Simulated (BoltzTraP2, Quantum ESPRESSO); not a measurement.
# Band extrema and thermoelectric coefficients of ZrSe2, part 3 of 5

Aim: where do the bands of ZrSe2 have their extrema, how heavy are electrons and holes, and what Seebeck coefficient follows?

Quantum ESPRESSO 7.5; DFT PBE, scalar-relativistic, plane waves, PseudoDojo norm-conserving pseudopotentials.

So far, gap on the ground-state mesh (eV): step 2 (a first look on a coarse mesh) 0.361; step 3 (ground state) 0.370.

The database entry behind the starting cell differs from later determinations by our own check (c about 0.8 % long), so it need not match the best structure at ambient conditions.

## 5. Search between mesh points

An extremum need not lie on a mesh point. Small steps around each candidate give slope and curvature, and a Newton step moves towards the true extremum.

bands.in reads:

```
 &control
  verbosity = 'high'
    calculation='bands',
    prefix='x',
    outdir='./tmp',
    pseudo_dir='./pseudo',
 /
 &system
  nbnd = 31
    ibrav=0,
    nat=3,
    ntyp=2,
    ecutwfc=86.0,
    occupations='fixed',
 /
 &electrons
  diago_full_acc = .true.
  diago_thr_init = 1.0d-9
    conv_thr=1.0d-12,
    mixing_beta=0.7,
    electron_maxstep=100,
 /
ATOMIC_SPECIES
 Zr     91.2240  Zr.upf
 Se     78.9710  Se.upf
CELL_PARAMETERS angstrom
     3.798000000    0.000000000    0.000000000
    -1.899000000    3.289164000    0.000000000
     0.000000000    0.000000000    6.192000000
ATOMIC_POSITIONS crystal
 Zr     0.000000000   0.000000000   0.000000000
 Se     0.333333000   0.666667000   0.250000000
 Se     0.666667000   0.333333000   0.750000000
K_POINTS crystal
 19
   0.000000000  0.055555556  0.000000000 1
   0.030668605  0.040221253  0.000000000 1
   0.000000000  0.082115342  0.000000000 1
   0.000000000  0.055555556  0.050000000 1
   0.021685978  0.063493172  0.000000000 1
   0.021685978  0.025931961  0.000000000 1
   0.021685978  0.044712566  0.035355339 1
   0.021685978  0.044712566 -0.035355339 1
   0.000000000  0.074336161  0.035355339 1
   0.000000000  0.074336161 -0.035355339 1
  -0.030668605  0.070889858  0.000000000 1
   0.000000000  0.028995769  0.000000000 1
   0.000000000  0.055555556 -0.050000000 1
  -0.021685978  0.047617939  0.000000000 1
  -0.021685978  0.085179150  0.000000000 1
  -0.021685978  0.066398545 -0.035355339 1
  -0.021685978  0.066398545  0.035355339 1
   0.000000000  0.036774950 -0.035355339 1
   0.000000000  0.036774950  0.035355339 1
```

The run is started by

```console
$ OMP_NUM_THREADS=1 mpirun -n 8 pw.x -nk 8 -in bands.in > bands.out
```

What it wrote:

```text
[banner, memory and clock lines left out]
Program PWSCF v.7.5

     Atomic positions and unit cell read from directory:
     ./tmp/x.save/

     Message from routine setup:
     using ibrav=0 with symmetry is DISCOURAGED, use correct ibrav instead

     G-vector sticks info

     bravais-lattice index     =            0
     lattice parameter (alat)  =       7.1772  a.u.
     unit-cell volume          =     521.9970 (a.u.)^3
     number of atoms/cell      =            3
     number of atomic types    =            2
     number of electrons       =        44.00
     number of Kohn-Sham states=           31
     kinetic-energy cutoff     =      86.0000  Ry
     charge density cutoff     =     344.0000  Ry
     Exchange-correlation= PBE
                           (   1   4   3   4   0   0   0)

     celldm(1)=   7.177180  celldm(2)=   0.000000  celldm(3)=   0.000000
     celldm(4)=   0.000000  celldm(5)=   0.000000  celldm(6)=   0.000000

     crystal axes: (cart. coord. in units of alat)
               a(1) = (   1.000000   0.000000   0.000000 )
               a(2) = (  -0.500000   0.866025   0.000000 )
               a(3) = (   0.000000   0.000000   1.630332 )

     reciprocal axes: (cart. coord. in units 2 pi/alat)
               b(1) = (  1.000000  0.577350 -0.000000 )
               b(2) = (  0.000000  1.154701  0.000000 )
               b(3) = (  0.000000 -0.000000  0.613372 )

     PseudoPot. # 1 for Zr read from file:
     ./pseudo/Zr.upf
     Pseudo is Norm-conserving + core correction, Zval = 12.0
     Using radial grid of 1622 points,  6 beta functions with:
                l(1) =   0
                l(2) =   0
                l(3) =   1
                l(4) =   1
                l(5) =   2
                l(6) =   2

     PseudoPot. # 2 for Se read from file:
     ./pseudo/Se.upf
     Pseudo is Norm-conserving + core correction, Zval = 16.0
     Using radial grid of 1214 points,  6 beta functions with:
                l(1) =   0
                l(2) =   0
                l(3) =   1
                l(4) =   1
                l(5) =   2
                l(6) =   2

     atomic species   valence    mass     pseudopotential
     Zr               12.00    91.22400     Zr( 1.00)
     Se               16.00    78.97100     Se( 1.00)

     12 Sym. Ops., with inversion, found

   Cartesian axes

     site n.     atom                  positions (alat units)
         1        Zr     tau(   1) = (   0.0000000   0.0000000   0.0000000  )
         2        Se     tau(   2) = (  -0.0000005   0.5773505   0.4075829  )
         3        Se     tau(   3) = (   0.5000005   0.2886748   1.2227488  )

   Crystallographic axes

     site n.     atom                  positions (cryst. coord.)
         1        Zr     tau(   1) = (  0.0000000  0.0000000  0.0000000  )
         2        Se     tau(   2) = (  0.3333330  0.6666670  0.2500000  )
         3        Se     tau(   3) = (  0.6666670  0.3333330  0.7500000  )

     number of k points=    19
                       cart. coord. in units 2pi/alat
        k(    1) = (   0.0000000   0.0641500   0.0000000), wk =   0.1052632
        k(    2) = (   0.0306686   0.0641500   0.0000000), wk =   0.1052632
        k(    3) = (   0.0000000   0.0948186   0.0000000), wk =   0.1052632
        k(    4) = (   0.0000000   0.0641500   0.0306686), wk =   0.1052632
        k(    5) = (   0.0216860   0.0858360   0.0000000), wk =   0.1052632
        k(    6) = (   0.0216860   0.0424641   0.0000000), wk =   0.1052632
        [...]

                       cryst. coord.
        k(    1) = (   0.0000000   0.0555556   0.0000000), wk =   0.1052632
        k(    2) = (   0.0306686   0.0402213   0.0000000), wk =   0.1052632
        k(    3) = (   0.0000000   0.0821153   0.0000000), wk =   0.1052632
        k(    4) = (   0.0000000   0.0555556   0.0500000), wk =   0.1052632
        k(    5) = (   0.0216860   0.0634932   0.0000000), wk =   0.1052632
        k(    6) = (   0.0216860   0.0259320   0.0000000), wk =   0.1052632
        [...]

     Dense  grid:    56217 G-vectors     FFT dimensions: (  45,  45,  72)

     Dynamical RAM for                 wfc:       3.33 MB

     Dynamical RAM for     wfc (w. buffer):       3.33 MB

     Dynamical RAM for           str. fact:       1.72 MB

     Dynamical RAM for           local pot:       0.00 MB

     Dynamical RAM for          nlocal pot:       5.79 MB

     Dynamical RAM for                qrad:       2.98 MB

     Dynamical RAM for          rho,v,vnew:       5.91 MB

     Dynamical RAM for           G-vectors:       3.65 MB

     Dynamical RAM for          h,s,v(r/c):       0.18 MB

     Dynamical RAM for          <psi|beta>:       0.03 MB

     Dynamical RAM for                 psi:       6.65 MB

     Dynamical RAM for                hpsi:       6.65 MB

     Dynamical RAM for      wfcinit/wfcrot:       6.67 MB

     The potential is recalculated from file :
     ./tmp/x.save/charge-density

     Starting wfcs are   28 randomized atomic wfcs +    3 random wfcs

     Band Structure Calculation
     Davidson diagonalization with overlap

     Computing kpt #:     1  of     3 on this pool

     Computing kpt #:     2  of     3 on this pool

     Computing kpt #:     3  of     3 on this pool

     ethr =  1.00E-09,  avg # of iterations = 29.7

     End of band structure calculation

          k = 0.0000 0.0642 0.0000 (  7049 PWs)   bands (ev):

   -40.3882 -37.8831 -37.8830 -37.8830 -37.8830 -37.8731 -37.8731 -37.8727
   -37.8727 -37.8682 -37.8680 -18.4381 -18.3359 -18.3315  -4.1020  -2.8781
     4.4642   6.3130   6.3766   8.7344   8.8982   9.0994  10.2095  10.2838
    10.7274  13.2276  13.4093  14.0184  14.4947  17.9887  18.1928

          k = 0.0307 0.0642 0.0000 (  7042 PWs)   bands (ev):

   -40.3882 -37.8831 -37.8830 -37.8830 -37.8829 -37.8731 -37.8731 -37.8727
   -37.8727 -37.8682 -37.8680 -18.4378 -18.3372 -18.3318  -4.0956  -2.8789
     4.4739   6.3032   6.3801   8.6821   8.8626   9.0996  10.2528  10.2763
    10.7408  13.2070  13.3935  14.0659  14.5544  17.9740  18.2197

          k = 0.0000 0.0948 0.0000 (  7037 PWs)   bands (ev):

   -40.3879 -37.8831 -37.8830 -37.8829 -37.8829 -37.8731 -37.8731 -37.8727
   -37.8727 -37.8682 -37.8680 -18.4366 -18.3425 -18.3329  -4.0690  -2.8819
     4.5140   6.2631   6.3960   8.4524   8.7715   9.0960  10.2309  10.4156
    10.7893  13.1090  13.3972  14.2236  14.7822  17.9132  18.3388

          k = 0.0000 0.0642 0.0307 (  7043 PWs)   bands (ev):

   -40.3882 -37.8831 -37.8831 -37.8830 -37.8829 -37.8731 -37.8731 -37.8727
   -37.8727 -37.8682 -37.8680 -18.4381 -18.3359 -18.3315  -4.0975  -2.8853
     4.4815   6.3171   6.3740   8.7130   8.9092   9.0499  10.2108  10.2800
    10.7560  13.2471  13.3890  14.0564  14.5149  17.9633  18.2255

     [... levels at further points cut ...]
          k = 0.0000 0.0425 0.0217 (  7051 PWs)   bands (ev):

   -40.3884 -37.8831 -37.8831 -37.8830 -37.8830 -37.8731 -37.8731 -37.8727
   -37.8727 -37.8682 -37.8680 -18.4389 -18.3328 -18.3308  -4.1156  -2.8800
     4.4493   6.3407   6.3659   8.8821   8.9757   9.0700  10.1822  10.2065
    10.7120  13.3312  13.4073  13.9349  14.3322  18.0195  18.1377

     XML data file, pseudopotentials, collected wavefunctions
```

Run time: 8.1 s. Hardware: 8 MPI ranks of AMD EPYC 7R43, shared host; peak memory 0.08 GiB.

## 6. Locating the extrema

bands.in reads:

```
 &control
  verbosity = 'high'
    calculation='bands',
    prefix='x',
    outdir='./tmp',
    pseudo_dir='./pseudo',
 /
 &system
  nbnd = 31
    ibrav=0,
    nat=3,
    ntyp=2,
    ecutwfc=86.0,
    occupations='fixed',
 /
 &electrons
  diago_full_acc = .true.
  diago_thr_init = 1.0d-9
    conv_thr=1.0d-12,
    mixing_beta=0.7,
    electron_maxstep=100,
 /
ATOMIC_SPECIES
 Zr     91.2240  Zr.upf
 Se     78.9710  Se.upf
CELL_PARAMETERS angstrom
     3.798000000    0.000000000    0.000000000
    -1.899000000    3.289164000    0.000000000
     0.000000000    0.000000000    6.192000000
ATOMIC_POSITIONS crystal
 Zr     0.000000000   0.000000000   0.000000000
 Se     0.333333000   0.666667000   0.250000000
 Se     0.666667000   0.333333000   0.750000000
K_POINTS crystal
 19
   0.000000000  0.059565353  0.001162354 1
   0.010222868  0.054453919  0.001162354 1
   0.000000000  0.068418615  0.001162354 1
   0.000000000  0.059565353  0.017829021 1
   0.007228659  0.062211225  0.001162354 1
   0.007228659  0.049690822  0.001162354 1
   0.007228659  0.055951023  0.012947467 1
   0.007228659  0.055951023 -0.010622759 1
   0.000000000  0.065825555  0.012947467 1
   0.000000000  0.065825555 -0.010622759 1
  -0.010222868  0.064676787  0.001162354 1
   0.000000000  0.050712091  0.001162354 1
   0.000000000  0.059565353 -0.015504312 1
  -0.007228659  0.056919481  0.001162354 1
  -0.007228659  0.069439885  0.001162354 1
  -0.007228659  0.063179683 -0.010622759 1
  -0.007228659  0.063179683  0.012947467 1
   0.000000000  0.053305151 -0.010622759 1
   0.000000000  0.053305151  0.012947467 1
```

What it wrote:

```text
[banner, memory and clock lines left out]
Program PWSCF v.7.5

     Atomic positions and unit cell read from directory:
     ./tmp/x.save/

     Message from routine setup:
     using ibrav=0 with symmetry is DISCOURAGED, use correct ibrav instead

     G-vector sticks info

     bravais-lattice index     =            0
     lattice parameter (alat)  =       7.1772  a.u.
     unit-cell volume          =     521.9970 (a.u.)^3
     number of atoms/cell      =            3
     number of atomic types    =            2
     number of electrons       =        44.00
[...]
10.7547  13.1675  13.4026  14.1101  14.6290  17.9529  18.2578

          k = 0.0000 0.0688 0.0109 (  7041 PWs)   bands (ev):

[...]
10.7399  13.2142  13.3975  14.0508  14.5399  17.9672  18.2226

     [... levels at further points cut ...]
          k = 0.0000 0.0616 0.0079 (  7045 PWs)   bands (ev):

[...]
-37.8727 -37.8682 -37.8680 -18.4382 -18.3355 -18.3314  -4.1040  -2.8784
     4.4619   6.3175   6.3744   8.7513   8.9113   9.0961  10.2070  10.2729
    10.7257  13.2428  13.4036  14.0071  14.4751  17.9872  18.1900

     XML data file, pseudopotentials, collected wavefunctions
```

The job ended after 7.5 s (8 MPI ranks; peak memory 0.08 GiB; 57 s of CPU time).

(Part 3 of 5 ends here.)

[Launcher and loader lines and one remark on files are left out of these logs.]

[Logs are printed without paths, hosts, clocks, repeated set-up lines and the standing remarks that a program may print on its own settings, such as how far it seeks lower states.]

[Hosts, paths, dates, database ids (printed as entryN), source tags and the programs' standing remarks are cut or masked in the printed files.]
